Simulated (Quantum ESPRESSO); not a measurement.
# LiCl (Fm-3m): functionals and potentials for phonons, part 2 of 4

Wanted: the same phonon run on LiCl (Fm-3m) at several levels.

Quantum ESPRESSO 7.5; DFT LDA, scalar-relativistic, plane waves, PseudoDojo norm-conserving pseudopotentials.

So far. Step 2 (A probe with smearing): A gap of 6.0 eV opens on this mesh, so the crystal is taken as an insulator; the start stands at -3.3 GPa. Step 4 (Self-consistent run for the response): The cell stands at -0.013 GPa, close enough for phonons.

The database entry behind the starting cell differs from later determinations by our own check (0.1 to 0.3 % short, probably kX units), so it need not match the best structure at ambient conditions.

### 5. Linear response at Γ

At q = 0 one unit cell holds all displacements; symmetry groups them into irreducible representations that are solved one by one. The response to a field gives ε∞ and the Born charges, which polar modes need.

ph.in

```
phonons
&INPUTPH
  prefix = 'x'
  outdir = './tmp'
  fildyn = 'g.dyn'
  tr2_ph = 1.0d-18
  epsil  = .true.
/
0.000000000000 0.000000000000 0.000000000000
```

Command:

```bash
$ OMP_NUM_THREADS=1 mpirun -n 4 ph.x -nk 4 -in ph.in > ph.out
```

The log of the run:

```text
[banners, grids, parts of the stress and lines that vanish by symmetry left out]
[banner, memory and clock lines left out]
Program PHONON v.7.5

     ./tmp/x.save/

     IMPORTANT: XC functional enforced from input :
     Exchange-correlation= PW
                           (   1   4   0   0   0   0   0)
     Any further DFT definition will be discarded
     Please, verify this is what you really want

     G-vector sticks info

     Reading collected, re-writing distributed wavefunctions in ./tmp/

     Number and degeneracy of irreps per q-point
       N         xq(1)         xq(2)         xq(3)   N irreps
       1   0.000000000   0.000000000   0.000000000       2
        3   3

     Calculation of q =    0.0000000   0.0000000   0.0000000

     phonons

     bravais-lattice index     =            0
     lattice parameter (alat)  =       6.6339  a.u.
     unit-cell volume          =     206.4433 (a.u.)^3
     number of atoms/cell      =            2
     number of atomic types    =            2
     kinetic-energy cut-off    =      74.0000  Ry
     charge density cut-off    =     296.0000  Ry
     convergence threshold     =      1.0E-18
     beta                      =       0.7000
     number of iterations used =            4
     Exchange-correlation= PW
                           (   1   4   0   0   0   0   0)

     celldm(1)=    6.63395  celldm(2)=    0.00000  celldm(3)=    0.00000
     celldm(4)=    0.00000  celldm(5)=    0.00000  celldm(6)=    0.00000

     crystal axes: (cart. coord. in units of alat)
               a(1) = (  0.0000  0.7071  0.7071 )
               a(2) = (  0.7071  0.0000  0.7071 )
               a(3) = (  0.7071  0.7071  0.0000 )

     reciprocal axes: (cart. coord. in units 2 pi/alat)
               b(1) = ( -0.7071  0.7071  0.7071 )
               b(2) = (  0.7071 -0.7071  0.7071 )
               b(3) = (  0.7071  0.7071 -0.7071 )

     Atoms inside the unit cell:

     Cartesian axes

     site n.  atom      mass           positions (alat units)
        1  Li      6.9400   tau(    1) = (    0.00000    0.00000    0.00000  )
        2  Cl     35.4500   tau(    2) = (    0.70711    0.70711    0.70711  )

     Computing dynamical matrix for
                    q = (   0.0000000   0.0000000   0.0000000 )

     49 Sym.Ops. (with q -> -q+G )

     G cutoff =  329.9711  (  17837 G-vectors)     FFT grid: ( 40, 40, 40)
     number of k points=    16
                       cart. coord. in units 2pi/alat
        k(    1) = (   0.0000000   0.0000000   0.0000000), wk =   0.0092593
        k(    2) = (   0.1178511   0.1178511  -0.1178511), wk =   0.0740741
        k(    3) = (   0.2357023   0.2357023  -0.2357023), wk =   0.0740741
        [... further k-points left out ...]

     PseudoPot. # 1 for Li read from file:
     ./pseudo/Li.upf
     Pseudo is Norm-conserving, Zval =  3.0
     Using radial grid of 1944 points,  4 beta functions with:
                l(1) =   0
                l(2) =   0
                l(3) =   1
                l(4) =   1

     PseudoPot. # 2 for Cl read from file:
     ./pseudo/Cl.upf
     Pseudo is Norm-conserving + core correction, Zval =  7.0
     Using radial grid of 1016 points,  6 beta functions with:
                l(1) =   0
                l(2) =   0
                l(3) =   1
                l(4) =   1
                l(5) =   2
                l(6) =   2

     Mode symmetry, O_h (m-3m)  point group:

     Electric field:
     Dielectric constant
     Born effective charges as d Force / d E

     Atomic displacements:
     There are    2 irreducible representations

     Representation     1      3 modes -  To be done

     Representation     2      3 modes -  To be done

     Alpha used in Ewald sum =   2.8000

     Electric Fields Calculation

      iter #   1   av.it.:   6.0
      thresh= 1.000E-02 alpha_mix =  0.700 |ddv_scf|^2 =  1.417E-07

      iter #   2   av.it.:  11.1
      thresh= 3.765E-05 alpha_mix =  0.700 |ddv_scf|^2 =  1.729E-08

      iter #   3   av.it.:  11.0
      thresh= 1.315E-05 alpha_mix =  0.700 |ddv_scf|^2 =  7.925E-11

      iter #   4   av.it.:  11.1
      thresh= 8.902E-07 alpha_mix =  0.700 |ddv_scf|^2 =  6.380E-13

      iter #   5   av.it.:  11.1
      thresh= 7.987E-08 alpha_mix =  0.700 |ddv_scf|^2 =  4.829E-15

      iter #   6   av.it.:  11.3
      thresh= 6.949E-09 alpha_mix =  0.700 |ddv_scf|^2 =  2.680E-17

      iter #   7   av.it.:  11.8
      thresh= 5.177E-10 alpha_mix =  0.700 |ddv_scf|^2 =  3.645E-20

     End of electric fields calculation

          Dielectric constant in cartesian axis

          (       3.202009192      -0.000000000      -0.000000000 )
          (      -0.000000000       3.202009192      -0.000000000 )
          (      -0.000000000      -0.000000000       3.202009192 )

          Effective charges (d Force / dE) in cartesian axis without acoustic sum rule applied (asr)

           atom    1  Li    Mean Z*:        1.16623
      Ex  (        1.16623        0.00000        0.00000 )
      Ey  (        0.00000        1.16623        0.00000 )
      Ez  (        0.00000        0.00000        1.16623 )
           atom    2  Cl    Mean Z*:       -1.17360
      Ex  (       -1.17360       -0.00000       -0.00000 )
      Ey  (       -0.00000       -1.17360       -0.00000 )
      Ez  (       -0.00000       -0.00000       -1.17360 )

          Effective charges Sum: Mean:       -0.00738
             -0.00738       -0.00000       -0.00000
             -0.00000       -0.00738       -0.00000
             -0.00000       -0.00000       -0.00738

          Effective charges (d Force / dE) in cartesian axis with asr applied:
           atom    1  Li    Mean Z*:        1.16992
      E*x (        1.16992        0.00000        0.00000 )
      E*y (        0.00000        1.16992        0.00000 )
      E*z (        0.00000        0.00000        1.16992 )
           atom    2  Cl    Mean Z*:       -1.16992
      E*x (       -1.16992       -0.00000       -0.00000 )
      E*y (       -0.00000       -1.16992       -0.00000 )
      E*z (       -0.00000       -0.00000       -1.16992 )

     Representation #   1 modes #   1   2   3

     Self-consistent Calculation

      iter #   1   av.it.:   6.4
      thresh= 1.000E-02 alpha_mix =  0.700 |ddv_scf|^2 =  3.022E-07

      iter #   2   av.it.:  11.8
      thresh= 5.497E-05 alpha_mix =  0.700 |ddv_scf|^2 =  2.965E-08

      iter #   3   av.it.:  11.7
      thresh= 1.722E-05 alpha_mix =  0.700 |ddv_scf|^2 =  4.482E-10

      iter #   4   av.it.:  11.5
      thresh= 2.117E-06 alpha_mix =  0.700 |ddv_scf|^2 =  1.028E-12

      iter #   5   av.it.:  11.6
      thresh= 1.014E-07 alpha_mix =  0.700 |ddv_scf|^2 =  7.284E-15

      iter #   6   av.it.:  11.5
      thresh= 8.535E-09 alpha_mix =  0.700 |ddv_scf|^2 =  7.182E-17

      iter #   7   av.it.:  11.7
      thresh= 8.474E-10 alpha_mix =  0.700 |ddv_scf|^2 =  1.496E-19

     End of self-consistent calculation

     Convergence has been achieved

     Representation #   2 modes #   4   5   6

     Self-consistent Calculation

      iter #   1   av.it.:   5.5
      thresh= 1.000E-02 alpha_mix =  0.700 |ddv_scf|^2 =  9.844E-08

      iter #   2   av.it.:  11.4
      thresh= 3.138E-05 alpha_mix =  0.700 |ddv_scf|^2 =  3.262E-09

      iter #   3   av.it.:  12.0
      thresh= 5.711E-06 alpha_mix =  0.700 |ddv_scf|^2 =  3.387E-10

      iter #   4   av.it.:  11.9
      thresh= 1.840E-06 alpha_mix =  0.700 |ddv_scf|^2 =  1.356E-12

      iter #   5   av.it.:  11.8
      thresh= 1.164E-07 alpha_mix =  0.700 |ddv_scf|^2 =  4.729E-15

      iter #   6   av.it.:  11.5
      thresh= 6.877E-09 alpha_mix =  0.700 |ddv_scf|^2 =  2.372E-17

      iter #   7   av.it.:  11.7
      thresh= 4.870E-10 alpha_mix =  0.700 |ddv_scf|^2 =  6.964E-20

     End of self-consistent calculation

     Convergence has been achieved

     Number of q in the star =    1
     List of q in the star:
          1   0.000000000   0.000000000   0.000000000

          Dielectric constant in cartesian axis

          (       3.202009192      -0.000000000      -0.000000000 )
          (      -0.000000000       3.202009192      -0.000000000 )
          (      -0.000000000      -0.000000000       3.202009192 )

          Effective charges (d Force / dE) in cartesian axis without acoustic sum rule applied (asr)

           atom    1  Li    Mean Z*:        1.16623
      Ex  (        1.16623        0.00000        0.00000 )
      Ey  (        0.00000        1.16623        0.00000 )
      Ez  (        0.00000        0.00000        1.16623 )
           atom    2  Cl    Mean Z*:       -1.17360
      Ex  (       -1.17360       -0.00000       -0.00000 )
      Ey  (       -0.00000       -1.17360       -0.00000 )
      Ez  (       -0.00000       -0.00000       -1.17360 )

          Effective charges Sum: Mean:       -0.00738
             -0.00738       -0.00000       -0.00000
             -0.00000       -0.00738       -0.00000
             -0.00000       -0.00000       -0.00738

          Effective charges (d Force / dE) in cartesian axis with asr applied:
           atom    1  Li    Mean Z*:        1.16992
      E*x (        1.16992        0.00000        0.00000 )
      E*y (        0.00000        1.16992        0.00000 )
      E*z (        0.00000        0.00000        1.16992 )
           atom    2  Cl    Mean Z*:       -1.16992
      E*x (       -1.16992       -0.00000       -0.00000 )
      E*y (       -0.00000       -1.16992       -0.00000 )
      E*z (       -0.00000       -0.00000       -1.16992 )

     Diagonalizing the dynamical matrix

     q = (    0.000000000   0.000000000   0.000000000 )

 **************************************************************************
     freq (    1) =      -0.037855 [THz] =      -1.262703 [cm-1]
     freq (    2) =      -0.037855 [THz] =      -1.262703 [cm-1]
     freq (    3) =      -0.037855 [THz] =      -1.262703 [cm-1]
     freq (    4) =       6.847979 [THz] =     228.423989 [cm-1]
     freq (    5) =       6.847979 [THz] =     228.423989 [cm-1]
     freq (    6) =       6.847979 [THz] =     228.423989 [cm-1]
 **************************************************************************

     Mode symmetry, O_h (m-3m)  point group:

     freq (   1-   3) =         -1.3  [cm-1]   --> T_1u G_15  G_4- I
     freq (   4-   6) =        228.4  [cm-1]   --> T_1u G_15  G_4- I
```

Wall time 57 s (4 MPI ranks of Intel Xeon at 2.50GHz (Skylake/Cascade Lake), shared host); 3.8 min of CPU time.

This step gave:

| Property | Result |
| --- | --- |
| miss of the charge sum rule | 0.007370 e |
| largest acoustic frequency at the zone centre before the sum rule | -1.26 cm⁻¹ |
| highest optical zone-centre mode (no LO-TO term) | 228.4 cm⁻¹ |
| lowest optical zone-centre mode | 228.4 cm⁻¹ |
| mean high-frequency dielectric constant | 3.202 |
| largest Born charge in size (third of the trace) | 1.174 e |

Born charge (rows field, columns displacement), before the sum rule (e), principal values of the symmetric part by kind of site:

| atom | atoms with these values | low | middle | high | mean |
| --- | --- | --- | --- | --- | --- |
| Li1 | 1 | 1.17 | 1.17 | 1.17 | 1.17 |
| Cl2 | 1 | -1.17 | -1.17 | -1.17 | -1.17 |

In full for Li1:

```
1.17 0.00 0.00
0.00 1.17 0.00
0.00 0.00 1.17
```

High-frequency dielectric tensor:

```
3.20 0.00 0.00
0.00 3.20 0.00
0.00 0.00 3.20
```

The acoustic modes at Γ come out as far as 1.3 cm⁻¹ from zero, where they should vanish, a small numerical error; the Born charges miss their sum rule by 0.0074 e, which is good.

### 6. Zone-centre analysis

A rigid shift of the crystal must cost nothing, but grids and finite bases break this; the acoustic sum rule is imposed before the matrix is diagonalised again. With Born charges the intensities follow, and the static dielectric tensor.

dynmat.in

```
&INPUT
  fildyn = 'g.dyn'
  asr    = 'simple'
  fileig = 'dynmat.eig'
  lperm  = .true.
/
```

Command:

```bash
$ dynmat.x -in dynmat.in > dynmat.out
```

The log of the run:

```text
[banner, memory and clock lines left out]
Program DYNMAT v.7.5

     Reading Dynamical Matrix from file g.dyn
     ...Force constants read
     ...epsilon and Z* read
     A direction for q was not specified:TO-LO splitting will be absent

     Polarizability (A^3 units)
     multiply by 0.576700 for Clausius-Mossotti correction
         5.360602   -0.000000   -0.000000
        -0.000000    5.360602   -0.000000
        -0.000000   -0.000000    5.360602

     IR activities are in (D/A)^2/amu units

# mode   [cm-1]    [THz]      IR
    1     -0.00   -0.0000    0.0000
    2     -0.00   -0.0000    0.0000
    3     -0.00   -0.0000    0.0000
    4    228.42    6.8479    5.4408
    5    228.42    6.8479    5.4408
    6    228.42    6.8479    5.4408

Electronic dielectric permittivity tensor (relative, adimensional)
         3.202009   -0.000000   -0.000000
        -0.000000    3.202009   -0.000000
        -0.000000   -0.000000    3.202009

 ... with zone-center polar mode contributions
        10.472147    0.000000    0.000000
         0.000000   10.472147    0.000000
         0.000000    0.000000   10.472147
```

Wall time 0.72 s (1 thread).

Numbers from this step:

```
mean static dielectric constant : 10.47
```

Unit eigenvectors of the mass-weighted matrix after the sum rule; no LO-TO term. The modes at Γ (shares of kinetic energy by element, %):

| mode | frequency (cm⁻¹) | symmetry | Li % | Cl % |
| --- | --- | --- | --- | --- |
| 1 | 0.0 | acoustic | 16 | 84 |
| 2 | 0.0 | acoustic | 16 | 84 |
| 3 | 0.0 | acoustic | 16 | 84 |
| 4 | 228.4 | T1u | 84 | 16 |
| 5 | 228.4 | T1u | 84 | 16 |
| 6 | 228.4 | T1u | 84 | 16 |

Displacements in mode 5 (228.4 cm⁻¹), the largest set to 1:
```
Li1  0.00  0.00  1.00
Cl2  0.00  0.00 -0.20
```

Degenerate modes summed, no LO-TO term. Infrared lines, with heights relative to the strongest:

| position (cm⁻¹) | lines merged | label | IR intensity, relative |
| --- | --- | --- | --- |
| 228 | 3 | T1u | 100 |

Static dielectric tensor (ions relaxed, fixed cell):

```
10.47  0.00  0.00
 0.00 10.47  0.00
 0.00  0.00 10.47
```

The rule moves no optical mode by more than 0.1 cm⁻¹.

### 7. Modes along a direction of q (1 0 0)

A longitudinal polar mode sets up a macroscopic field that stiffens it; the term hangs on the direction from which q goes to zero.

dynmat.in

```
&INPUT
  fildyn = 'g.dyn'
  asr    = 'simple'
  fileig = 'dynmat.eig'
  q(1)   = 1.0
  q(2)   = 0.0
  q(3)   = 0.0
/
```

Command:

```bash
$ dynmat.x -in dynmat.in > dynmat.out
```

The log of the run:

```text
[banner, memory and clock lines left out]
Program DYNMAT v.7.5

     Reading Dynamical Matrix from file g.dyn
     ...Force constants read
     ...epsilon and Z* read

     Polarizability (A^3 units)
     multiply by 0.576700 for Clausius-Mossotti correction
         5.360602   -0.000000   -0.000000
        -0.000000    5.360602   -0.000000
        -0.000000   -0.000000    5.360602

     IR activities are in (D/A)^2/amu units

# mode   [cm-1]    [THz]      IR
    1     -0.00   -0.0000    0.0000
    2     -0.00   -0.0000    0.0000
    3     -0.00   -0.0000    0.0000
    4    228.42    6.8479    5.4408
    5    228.42    6.8479    5.4408
    6    413.09   12.3841    5.4408
```

Run time: 0.66 s. Hardware: 1 thread.

Numbers from this step:

```
highest mode moved by the LO-TO term : 413.1 cm⁻¹
```

Zone-centre frequencies as printed; negative means imaginary. Modes:

| mode | frequency (cm⁻¹) |
| --- | --- |
| 1 | 0 |
| 2 | 0 |
| 3 | 0 |
| 4 | 228.4 |
| 5 | 228.4 |
| 6 | 413.1 |

The field moves one mode, from 228 to 413 cm⁻¹; the others stay.

### 8. Relaxing the cell and atoms, PBE, PseudoDojo NC

Each level has its own equilibrium cell, and frequencies belong to that cell.

The potential files change with the level, under the same file names as before.

This step: DFT PBE, scalar-relativistic, plane waves, PseudoDojo norm-conserving pseudopotentials (Quantum ESPRESSO 7.5).

relax.in

```
&CONTROL
  calculation   = 'vc-relax'
  prefix        = 'x'
  outdir        = './tmp'
  pseudo_dir    = './pseudo'
  tprnfor       = .true.
  tstress       = .true.
  forc_conv_thr = 2.0d-05
  etot_conv_thr = 1.0d-07
  nstep         = 40
/
&SYSTEM
  ibrav       = 0
  nat         = 2
  ntyp        = 2
  ecutwfc     = 89
  occupations = 'fixed'
  nbnd        = 7
/
&ELECTRONS
  conv_thr         = 1.0d-11
  mixing_beta      = 0.7
  electron_maxstep = 100
/
&IONS
/
&CELL
  press_conv_thr = 0.2
/
ATOMIC_SPECIES
 Li      6.9400  Li.upf
 Cl     35.4500  Cl.upf
CELL_PARAMETERS angstrom
     0.000000000    2.482321877    2.482321877
     2.482321877    0.000000000    2.482321877
     2.482321877    2.482321877    0.000000000
ATOMIC_POSITIONS crystal
 Li     0.000000000   0.000000000   0.000000000
 Cl     0.500000000   0.500000000   0.500000000
K_POINTS automatic
 8 8 8 0 0 0
```

Command:

```bash
$ OMP_NUM_THREADS=1 mpirun -n 4 pw.x -nk 4 -in relax.in > relax.out
```

The log of the run:

```text
[banners, grids, parts of the stress and lines that vanish by symmetry left out]
[banner, memory and clock lines left out]
Program PWSCF v.7.5

[...]
kinetic-energy cutoff     =      89.0000  Ry
     charge density cutoff     =     356.0000  Ry
     scf convergence threshold =      1.0E-11
[...]
energy convergence thresh.=      1.0E-07
     force convergence thresh. =      2.0E-05
     press convergence thresh. =      2.0E-01
     Exchange-correlation= PBE
                           (   1   4   3   4   0   0   0)
[...]
48 Sym. Ops., with inversion, found
[...]
number of k points=    29
[...]
End of self-consistent calculation
[...]
highest occupied, lowest unoccupied level (ev):     2.5613    9.3997
!    total energy              =     -47.47081624 Ry
[...]
convergence has been achieved in   8 iterations
[...]
scf convergence threshold =      1.0E-13
[...]
press convergence thresh. =      2.0E-01
     Exchange-correlation= PBE
                           (   1   4   3   4   0   0   0)
[...]
48 Sym. Ops., with inversion, found
[...]
number of k points=    29
[...]
c_bands:  1 eigenvalues not converged
     c_bands:  1 eigenvalues not converged
     c_bands:  1 eigenvalues not converged
[...]
End of self-consistent calculation
[...]
highest occupied, lowest unoccupied level (ev):     1.5648    7.8254
!    total energy              =     -47.47409735 Ry
[...]
convergence has been achieved in  10 iterations
[...]
atom    1 type  1   force =     0.00000000    0.00000000   -0.00000000
     atom    2 type  2   force =     0.00000000   -0.00000000    0.00000000
     Total force =     0.000000     Total SCF correction =     0.000000
[...]
total   stress  (Ry/bohr**3)                   (kbar)     P=       -0.01
[...]
XML data file, charge density, pseudopotentials, collected wavefunctions
```

The job ended after 52 s (4 MPI ranks).

Relaxation path:

| step | energy less that of the first step (eV) | largest force (eV/Å) | pressure (GPa) | volume (Å³) |
| --- | --- | --- | --- | --- |
| 1 | 0.0000 | 0.0000 | 4.43 | 30.59 |
| 2 | -0.0168 | 0.0000 | 3.35 | 31.29 |
| 3 | -0.0305 | 0.0000 | 2.29 | 32.06 |
| 4 | -0.0421 | 0.0000 | 0.89 | 33.25 |
| 5 | -0.0445 | 0.0000 | 0.08 | 34.06 |
| 6 | -0.0446 | 0.0000 | 0.00 | 34.14 |
| 7 | -0.0446 | 0.0000 | 0.00 | 34.15 |
| 8 | -0.0446 | 0.0000 | 0.00 | 34.15 |

| conventional cell, symmetrised | before | after | change |
| --- | --- | --- | --- |
| a (Å) | 4.965 | 5.150 | +3.7 % |
| b (Å) | 4.965 | 5.150 | +3.7 % |
| c (Å) | 4.965 | 5.150 | +3.7 % |
| volume (Å³/atom) | 15.30 | 17.07 | +11.6 % |

Final coordinates:

```
Li Cl
1.0
     0.00000    2.57503    2.57503
     2.57503    0.00000    2.57503
     2.57503    2.57503    0.00000
Li Cl
1 1
Direct
  0.00000 0.00000 0.00000
  0.50000 0.50000 0.50000
```

Numbers from this step:

* volume per atom: 17.07 Å³
* pressure: -0.001 GPa
* gap on the k-mesh: 6.261 eV

The volume changes by +11.6 % from the cell with which this run began.

(Continued in part 3 of 4.)

[Host names and launcher messages were left out of these logs when they were recorded.]

[Logs are printed without paths, hosts, clocks, repeated set-up lines and the standing remarks that a program may print on its own settings, such as how far it seeks lower states.]

[Hosts, paths, dates, database ids (printed as entryN), source tags and the programs' standing remarks are cut or masked in the printed files.]
